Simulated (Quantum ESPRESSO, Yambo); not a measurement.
BaS (Fm-3m), treated twice.

The structure is cubic, space group Fm-3m (No. 225). Conventional cell: a = 6.388 Å, b = 6.388 Å, c = 6.388 Å, α = 90.00°, β = 90.00°, γ = 90.00°. Nearest to Ba lie 6 S at 3.19 Å. Nearest to S lie 6 Ba at 3.19 Å. Farther neighbours and most contacts between anions are not listed.

```xyz
2
Lattice="0.0000 3.1938 3.1938 3.1937 0.0000 3.1938 3.1937 3.1938 0.0000" Properties=species:S:1:pos:R:3 pbc="T T T"
Ba    0.0000    0.0000    0.0000
S     3.1937    3.1938    3.1938
```

The cell and positions come from the Crystallography Open Database and are kept as given unless a step says otherwise.

The first (Yambo, G0W0 on PBE with spin-orbit coupling, norm-conserving files, 4×4×4 mesh, 208 bands, screening to 122.5 eV, Godby-Needs plasmon pole) moved the gap on the mesh from 2.10 eV to 3.43 eV.

Question: What gap does the second give (Yambo, evGW0 on PBE with spin-orbit coupling, norm-conserving files, 4×4×4 mesh, 208 bands, screening to 122.5 eV, Godby-Needs plasmon pole, carried to self-consistency)?

3.57 eV, that is +0.14 eV from the first. Updating the levels in G widens the gap a little.

Wall times in the study that this comes from, which may hold more runs than are used here (PBE, spin-orbit, BaS, 2 atoms, cutoff 40 Ry), on shared hosts:

| program | run | k-mesh | bands | hardware | wall time |
| --- | --- | --- | --- | --- | --- |
| Quantum ESPRESSO's pw.x | SCF | 6×6×6 | – | 16 MPI ranks of Arm Neoverse V2 | 4 s |
| Quantum ESPRESSO's pw.x | states at fixed density | 4×4×4 | 208 | 16 MPI ranks of Arm Neoverse V2 | 9.6 s |

Each time is that of one step. Some steps read the files of earlier runs, which need not all be listed here.

[Paths, hosts, dates, memory and timing lines, banners, echoed tables and standing remarks are left out of the program output.]

[Logs are printed without paths, hosts, clocks, repeated set-up lines and the standing remarks that a program may print on its own settings, such as how far it seeks lower states.]

[Runs of the session that timed out or met a known fault of the program may be left out.]

[Hosts, paths, dates, database ids (printed as entryN), source tags and the programs' standing remarks are cut or masked in the printed files.]

[This study's Quantum ESPRESSO runs used version 7.5.]
